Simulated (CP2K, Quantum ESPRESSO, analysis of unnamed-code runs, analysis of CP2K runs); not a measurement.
# Levels of Cl_i (8-fold void) in LiCl (Fm-3m), rung by rung (CP2K), part 2 of 2

Question: at which Fermi levels does Cl_i (8-fold void) in LiCl (Fm-3m) change its charge, and how much of the answer depends on the basis and the functional? The model is a cell of 64 host atoms with 1 Cl put in.

CP2K 2026.2; CP2K Gaussian and plane waves DFT, PBEsol, SR-DZVP basis, GTH potentials; charged supercells in a uniform background, point-charge correction with alignment at far sites; the defect is named by its starting site, which the atom put in leaves on relaxing, at some charges or all; energies and band edges count from a defect-free reference that was run again at each level.

So far. Step 2 (Band edges): The gap at this level is 6.21 eV.

## 3. Relaxing each charge state (continued)

Level of this step: CP2K Gaussian and plane waves DFT, PBEsol, SR-DZVP basis, GTH potentials; relaxation of all atoms of a defect supercell at fixed charge in a uniform background (CP2K).

The states that were run, at the zone centre alone, on 1 thread of Arm Neoverse V2, shared host:

```csv
charge,moment (μB),outcome,structures computed,largest displacement of a host atom from its site (Å),lowest empty less highest filled level (eV)
−1,0,converged,7,0.67,4.94
+1,0,converged,14,0.58,2.26
0,1,not converged,-,-,-
+1,2,not converged,-,-,-
```

Against the host's sites the lattice moves most at charge −1 (0.67 Å); the smallest move among the states is 0.58 Å.

At charge +1 the atom put in ends 1.17 Å from where it was put, so the defect's name tells the start alone.

## 4. Corrections and levels

A charged cell interacts with its images and the background. The point-charge term, screened by the static dielectric constant, takes that out, and the potential far from the defect is aligned with the host's. Chemical potentials: Cl (Cl2 molecule) and Li (bcc), run alike.

By state, in eV; the first energy still holds the atoms taken out or put in:

```csv
charge,moment (μB),"energy over the host, electrons at the valence top",point-charge term,potential shift at far sites,its spread,correction
−1,0,-401.567,0.171,0.118,0.057,0.053
+1,0,-405.593,0.171,0.186,0.080,0.357
```

Potentials at atomic sites for charge −1, some of the atoms; distances and the model charge refer to the site on which the defect was built:

```csv
atom,distance from that site (Å),potential less the host's (eV),point-charge model (eV)
Li34,2.252,0.220,0.214
Cl8,2.872,0.644,0.103
Cl37,4.200,-0.030,-0.005
Cl16,4.208,-0.060,-0.005
Li50,4.310,0.030,-0.010
Li27,4.321,0.039,-0.011
Li18,5.562,-0.006,-0.058
Li58,5.567,-0.005,-0.059
Cl5,5.650,0.085,-0.060
Cl30,5.664,0.107,-0.060
Cl39,6.591,0.120,-0.084
```

Over the charge states the far sites scatter by a standard deviation of up to 0.08 eV about the model once its mean shift is taken off, which is the uncertainty of the alignment.

Limit set by the element alone; other compounds of these elements are not counted. Chemical potentials from the elements' reference states: Cl 0.00 eV, Li -3.84 eV. Formation energy by charge state (Cl-rich; gap 6.21 eV):

```csv
charge,at valence top (eV),at conduction bottom (eV),correction included (eV)
+1,0.76,6.97,0.36
−1,4.49,-1.72,0.05
```

Fermi level (eV), lowest formation energy (eV) and a bar from the least value:
```
     0.00       0.76 ##################
     0.56       1.33 ######################
     1.13       1.89 ##########################
     1.69       2.46 ##############################
     2.26       2.23 ############################
     2.82       1.67 ########################
     3.39       1.10 ####################
     3.95       0.53 ################
     4.52      -0.03 ############
     5.08      -0.60 ########
     5.64      -1.16 ####
     6.21      -1.72
```

Limit set by the element alone; other compounds of these elements are not counted. Chemical potentials from the elements' reference states: Li 0.00 eV, Cl -3.84 eV. Formation energies (Li-rich), with the Fermi level at the valence top and at the conduction bottom (gap 6.21 eV):

```csv
charge,at valence top (eV),at conduction bottom (eV),correction included (eV)
+1,4.60,10.81,0.36
−1,8.33,2.12,0.05
```

Fermi level (eV), lowest formation energy (eV) and a bar from the least value:
```
     0.00       4.60 ##################
     0.56       5.17 ######################
     1.13       5.73 ##########################
     1.69       6.30 ##############################
     2.26       6.07 ############################
     2.82       5.51 ########################
     3.39       4.94 ####################
     3.95       4.37 ################
     4.52       3.81 ############
     5.08       3.24 ########
     5.64       2.68 ####
     6.21       2.12
```

So at this level: (+1/−1) at 1.86 eV (2.01 without the correction), in a gap of 6.21 eV. Charge 0 was not obtained, so a level that spans it is only the mean of those that it hides. At the zone centre alone a defect band is sampled at one point, which in cells of this size can move these levels by tenths of an eV or more.

## 5. CP2K, HSE06, UZH-DZVP, ADMM, Γ

PBEsol makes the gap too small and spreads bound carriers. HSE06 mixes in exact exchange, which the auxiliary density matrix method (ADMM) makes affordable here, with the basis and potentials made for hybrids (UZH-DZVP); a short PBE run supplies the starting orbitals and screens the integrals. The structures are kept, so only the electrons respond.

defect.inp

```
&GLOBAL
  PROJECT defect
  RUN_TYPE ENERGY
  PRINT_LEVEL LOW
&END GLOBAL
&FORCE_EVAL
  METHOD QS
  &DFT
    BASIS_SET_FILE_NAME BASIS_MOLOPT_UZH
    BASIS_SET_FILE_NAME BASIS_ADMM_UZH
    POTENTIAL_FILE_NAME POTENTIAL_UZH
    CHARGE -1
    &AUXILIARY_DENSITY_MATRIX_METHOD
      ADMM_TYPE ADMM2
      EXCH_CORRECTION_FUNC PBEX
    &END AUXILIARY_DENSITY_MATRIX_METHOD
    WFN_RESTART_FILE_NAME start-RESTART.wfn
    &MGRID
      CUTOFF 500
      REL_CUTOFF 45
      NGRIDS 5
    &END MGRID
    &QS
      METHOD GPW
      MIN_PAIR_LIST_RADIUS -1
      EPS_DEFAULT 1.0E-10
    &END QS
    &SCF
      SCF_GUESS RESTART
      EPS_SCF 1.0E-6
      MAX_SCF 16
      &OT ON
        MINIMIZER DIIS
        PRECONDITIONER FULL_SINGLE_INVERSE
        ENERGY_GAP 0.001
      &END OT
      &OUTER_SCF ON
        EPS_SCF 1.0E-6
        MAX_SCF 12
      &END OUTER_SCF
    &END SCF
    &XC
      &XC_FUNCTIONAL
        &HYB_GGA_XC_HSE06
        &END HYB_GGA_XC_HSE06
      &END XC_FUNCTIONAL
      &HF
        FRACTION 0.25
        &SCREENING
          EPS_SCHWARZ 1.0E-6
          SCREEN_ON_INITIAL_P T
        &END SCREENING
        &MEMORY
          MAX_MEMORY 1265
        &END MEMORY
        &INTERACTION_POTENTIAL
          POTENTIAL_TYPE SHORTRANGE
          OMEGA 0.11
        &END INTERACTION_POTENTIAL
      &END HF
    &END XC
    &PRINT
      &MULLIKEN ON
        &EACH
          QS_SCF 0
          GEO_OPT 0
          CELL_OPT 0
          MD 0
        &END EACH
        ADD_LAST NUMERIC
      &END MULLIKEN
      &MO_CUBES ON
        NHOMO 8
        NLUMO 5
        WRITE_CUBE F
        &EACH
          QS_SCF 0
          GEO_OPT 0
          CELL_OPT 0
          MD 0
        &END EACH
        ADD_LAST NUMERIC
      &END MO_CUBES
      &E_DENSITY_CUBE ON
        STRIDE 2 2 2
        &EACH
          QS_SCF 0
          GEO_OPT 0
          CELL_OPT 0
          MD 0
        &END EACH
        ADD_LAST NUMERIC
      &END E_DENSITY_CUBE
      &V_HARTREE_CUBE ON
        STRIDE 2 2 2
        &EACH
          QS_SCF 0
          GEO_OPT 0
          CELL_OPT 0
          MD 0
        &END EACH
        ADD_LAST NUMERIC
      &END V_HARTREE_CUBE
    &END PRINT
  &END DFT
  &SUBSYS
    &CELL
      A 10.1684892000 0.0000000000 0.0000000000
      B 0.0000000000 10.1684892000 0.0000000000
      C 0.0000000000 0.0000000000 10.1684892000
      PERIODIC XYZ
    &END CELL
    &COORD
      Li  0.0069750000 0.0135010000 0.0098440000
      Li  -0.0695690000 2.5076660000 2.5025810000
[... 9 atom lines left out ...]
      Li  2.4707290000 2.4905080000 5.1536240000
[... 6 atom lines left out ...]
      Li  2.5041450000 5.1306460000 2.4882450000
[... 14 atom lines left out ...]
      Li  5.0959500000 2.4876440000 2.5164960000
[... 18 atom lines left out ...]
      Cl  5.4391000000 5.4546050000 2.1914690000
[... 3 atom lines left out ...]
      Li  5.1112610000 5.1236920000 5.1101380000
[... 7 atom lines left out ...]
      Cl  3.7669940000 3.7980460000 3.8294760000
    &END COORD
    &KIND Li
      BASIS_SET DZVP-MOLOPT-PBE0-GTH-q3
      POTENTIAL GTH-PBE0-q3
      BASIS_SET AUX_FIT admm-dz-q3
    &END KIND
    &KIND Cl
      BASIS_SET DZVP-MOLOPT-PBE0-GTH-q7
      POTENTIAL GTH-PBE0-q7
      BASIS_SET AUX_FIT admm-dz-q7
    &END KIND
    &PRINT
      &ATOMIC_COORDINATES ON
      &END ATOMIC_COORDINATES
      &CELL ON
      &END CELL
    &END PRINT
  &END SUBSYS
  &PRINT
    &FORCES ON
    &END FORCES
  &END PRINT
&END FORCE_EVAL
```

start.inp

```
&GLOBAL
  PROJECT start
  RUN_TYPE ENERGY
  PRINT_LEVEL LOW
&END GLOBAL
&FORCE_EVAL
  METHOD QS
  &DFT
    BASIS_SET_FILE_NAME BASIS_MOLOPT_UZH
    BASIS_SET_FILE_NAME BASIS_ADMM_UZH
    POTENTIAL_FILE_NAME POTENTIAL_UZH
    CHARGE -1
    &MGRID
      CUTOFF 500
      REL_CUTOFF 45
      NGRIDS 5
    &END MGRID
    &QS
      METHOD GPW
      EPS_DEFAULT 1.0E-10
    &END QS
    &SCF
      SCF_GUESS ATOMIC
      EPS_SCF 1.0E-4
      MAX_SCF 16
      &OT ON
        MINIMIZER DIIS
        PRECONDITIONER FULL_ALL
        ENERGY_GAP 0.001
      &END OT
      &OUTER_SCF ON
        EPS_SCF 1.0E-4
        MAX_SCF 12
      &END OUTER_SCF
    &END SCF
    &XC
      &XC_FUNCTIONAL PBE
      &END XC_FUNCTIONAL
    &END XC
    &PRINT
      &MULLIKEN ON
        &EACH
          QS_SCF 0
          GEO_OPT 0
          CELL_OPT 0
          MD 0
        &END EACH
        ADD_LAST NUMERIC
      &END MULLIKEN
      &MO_CUBES ON
        NHOMO 8
        NLUMO 5
        WRITE_CUBE F
        &EACH
          QS_SCF 0
          GEO_OPT 0
          CELL_OPT 0
          MD 0
        &END EACH
        ADD_LAST NUMERIC
      &END MO_CUBES
    &END PRINT
  &END DFT
  &SUBSYS
    &CELL
      A 10.1684892000 0.0000000000 0.0000000000
      B 0.0000000000 10.1684892000 0.0000000000
      C 0.0000000000 0.0000000000 10.1684892000
      PERIODIC XYZ
    &END CELL
    &COORD
      Li  0.0069750000 0.0135010000 0.0098440000
      Li  -0.0695690000 2.5076660000 2.5025810000
[... 9 atom lines left out ...]
      Li  2.4707290000 2.4905080000 5.1536240000
[... 6 atom lines left out ...]
      Li  2.5041450000 5.1306460000 2.4882450000
[... 14 atom lines left out ...]
      Li  5.0959500000 2.4876440000 2.5164960000
[... 18 atom lines left out ...]
      Cl  5.4391000000 5.4546050000 2.1914690000
[... 3 atom lines left out ...]
      Li  5.1112610000 5.1236920000 5.1101380000
[... 7 atom lines left out ...]
      Cl  3.7669940000 3.7980460000 3.8294760000
    &END COORD
    &KIND Li
      BASIS_SET DZVP-MOLOPT-PBE0-GTH-q3
      POTENTIAL GTH-PBE0-q3
    &END KIND
    &KIND Cl
      BASIS_SET DZVP-MOLOPT-PBE0-GTH-q7
      POTENTIAL GTH-PBE0-q7
    &END KIND
    &PRINT
      &ATOMIC_COORDINATES ON
      &END ATOMIC_COORDINATES
      &CELL ON
      &END CELL
    &END PRINT
  &END SUBSYS
  &PRINT
    &FORCES ON
    &END FORCES
  &END PRINT
&END FORCE_EVAL
```

The run is started by

```sh
OMP_NUM_THREADS=1 cp2k.psmp -i start.inp -o start.out
OMP_NUM_THREADS=1 cp2k.psmp -i defect.inp -o defect.out
```

Numbers of over 12 decimals in the logs are rounded to 6 here.

Log:

```text
CP2K| version string:                                       CP2K version 2026.2
 CP2K| Input file name                                                defect.inp

[...]
GLOBAL| Basis set file name                                    BASIS_MOLOPT_UZH
 GLOBAL| Potential file name                                       POTENTIAL_UZH
[...]
GLOBAL| Project name                                                     defect
 GLOBAL| Run type                                                         ENERGY
[...]
GLOBAL| Total number of message passing processes                             1
 GLOBAL| Number of threads for this process                                    1
[...]
CELL| Volume [angstrom^3]:                                          1051.403201
 CELL| Vector a [angstrom]:      10.168     0.000     0.000   |a| =    10.168489
 CELL| Vector b [angstrom]:       0.000    10.168     0.000   |b| =    10.168489
 CELL| Vector c [angstrom]:       0.000     0.000    10.168   |c| =    10.168489
 CELL| Angle (b,c), alpha [degree]:                                    90.000000
 CELL| Angle (a,c), beta  [degree]:                                    90.000000
 CELL| Angle (a,b), gamma [degree]:                                    90.000000
 CELL| Numerically orthorhombic:                                             YES
 CELL| Periodicity                                                           XYZ

[...]
TOTAL NUMBERS AND MAXIMUM NUMBERS

  Total number of            - Atomic kinds:                                   2
                             - Atoms:                                         65
                             - Shell sets:                                    65
[...]
Hartree-Fock Exchange energy:                               -32.277457

  Total energy:                                              -738.056864

  outer SCF iter =    1 RMS gradient =   0.58E-06 energy =       -738.0568636320
  outer SCF loop converged in   1 iterations or   11 steps

 The electron density is written in Cube    file format to the file:

 defect-ELECTRON_DENSITY-1_0.cube

 !-----------------------------------------------------------------------------!
                     Mulliken Population Analysis

 #  Atom  Element  Kind  Atomic population                           Net charge
       1     Li       1          2.377117                              0.622883
       2     Li       1          2.404979                              0.595021
       3     Li       1          2.409058                              0.590942
[...]
64     Cl       2          7.620445                             -0.620445
      65     Cl       2          7.602366                             -0.602366
 # Total charge                            328.000000                 -1.000000

 !-----------------------------------------------------------------------------!

  Eigenvalues of the occupied subspace spin            1
 ---------------------------------------------
      -1.71437417     -1.71428691     -1.71415540     -1.71381833
      -1.71156173     -1.71148191     -1.71144628     -1.71142069
      -1.71138168     -1.71131811     -1.71131488     -1.71128396
[...]
-0.00208400      0.03716888      0.04013585      0.04174759
 Fermi Energy [eV] :    1.136010

  Using OT eigensolver for additional unoccupied orbitals spin            1
  Lowest Eigenvalues of the unoccupied subspace spin            1
 -----------------------------------------------------
 OT| Eigensolver reached convergence in 211 iterations
       0.27918435      0.31331333      0.31343121      0.31347300
       0.33266549

 HOMO - LUMO gap [eV] :    6.460983

 ENERGY| Total FORCE_EVAL ( QS ) energy [hartree]           -738.056864
```

By state, in eV; the first energy still holds the atoms taken out or put in:

```csv
charge,moment (μB),"energy over the host, electrons at the valence top",point-charge term,potential shift at far sites,its spread,correction
−1,0,-401.890,0.171,0.119,0.057,0.052
+1,0,-407.158,0.171,0.198,0.069,0.369
```

Against the first level the gap goes from 6.21 to 7.77 eV, and the level that moves most, (+1/−1), from 1.86 to 2.47 eV; counted from the conduction bottom it moves by 0.95 eV, so it follows the valence band more closely, by this count alone (no common zero is set between the two levels of method).

## 6. Side by side

Gap and levels in eV, each above its own valence top:

```csv
level of method,gap,(+1/−1),runs
"CP2K, PBEsol, SR-DZVP, Γ",6.21,1.86,relaxations
"CP2K, HSE06, UZH-DZVP, ADMM, Γ",7.77,2.47,single points
```

Formation energies in eV with the Fermi level at the valence top and the elements as references, each run at its own level:

```csv
level of method,+1,−1
"CP2K, PBEsol, SR-DZVP, Γ",0.76,4.49
"CP2K, HSE06, UZH-DZVP, ADMM, Γ",0.61,5.56
```

## 7. Outcome

| Property | Result |
| --- | --- |
| gap of the host (CP2K, PBEsol) | 6.21 eV |
| gap with HSE06 | 7.77 eV |
| level (plus 1/minus 1), CP2K, PBEsol, SR-DZVP, Γ | 1.86 eV above the valence top |
| level (plus 1/minus 1), CP2K, HSE06, UZH-DZVP, ADMM, Γ | 2.47 eV above the valence top |

What this shows: At the level trusted most (CP2K, HSE06, UZH-DZVP, ADMM, Γ) the charge changes at 2.47 eV (+1/−1) above the valence top, in a gap of 7.77 eV. Charge 0 was not obtained at that level, so a level that spans it is only the mean of the two that it hides, and no sign that this charge is unstable. HSE06, with its own basis and potentials, opens the gap by 1.56 eV, and the levels move by 0.61 eV against the valence top; a relaxation under the hybrid, not done here, would move them further. CP2K warns that the screened exchange reaches further than half the cell and that total energies may suffer; neither this nor the small auxiliary basis was tested against a larger cell or plane waves, so the hybrid's gap and levels are rough. Not obtained: charge 0 with moment 1 μB (not converged) and charge +1 with moment 2 μB (not converged). The formation energy turns negative for some Fermi levels (Cl-rich), which would push the Fermi level away from there. Only the charges −1 and +1 were placed; others may be stable too. With its standard share of exact exchange, a screened hybrid still makes the gap of so wide-gap an insulator too small, which bears on the distance of the levels from both edges. What this leaves open: sampling at the zone centre alone can move energies of charged and open-shell states by tenths of an eV or more in cells of this size; where a gas molecule sets a chemical potential or the host's formation energy, its binding is uncorrected.

[Logs are printed without paths, hosts, clocks, repeated set-up lines and the standing remarks that a program may print on its own settings, such as how far it seeks lower states.]

[Hosts, paths, dates, database ids (printed as entryN), source tags and the programs' standing remarks are cut or masked in the printed files.]

[For some hosts the program warned that the k-mesh of the response run may be too coarse for force constants and the static dielectric constant; such warnings are not shown here.]

[Charge tables in the logs are Mulliken or Hirshfeld populations, whose sizes and signs can differ; where basis functions stand at a vacancy, SIESTA counts their charge against the missing atom's valence.]

[In relaxation paths of CP2K, step 0 can be the structure after the first move, since the trajectory file begins there, and the last row can be the final structure solved once more.]

[This study's Quantum ESPRESSO runs used version 7.5.]
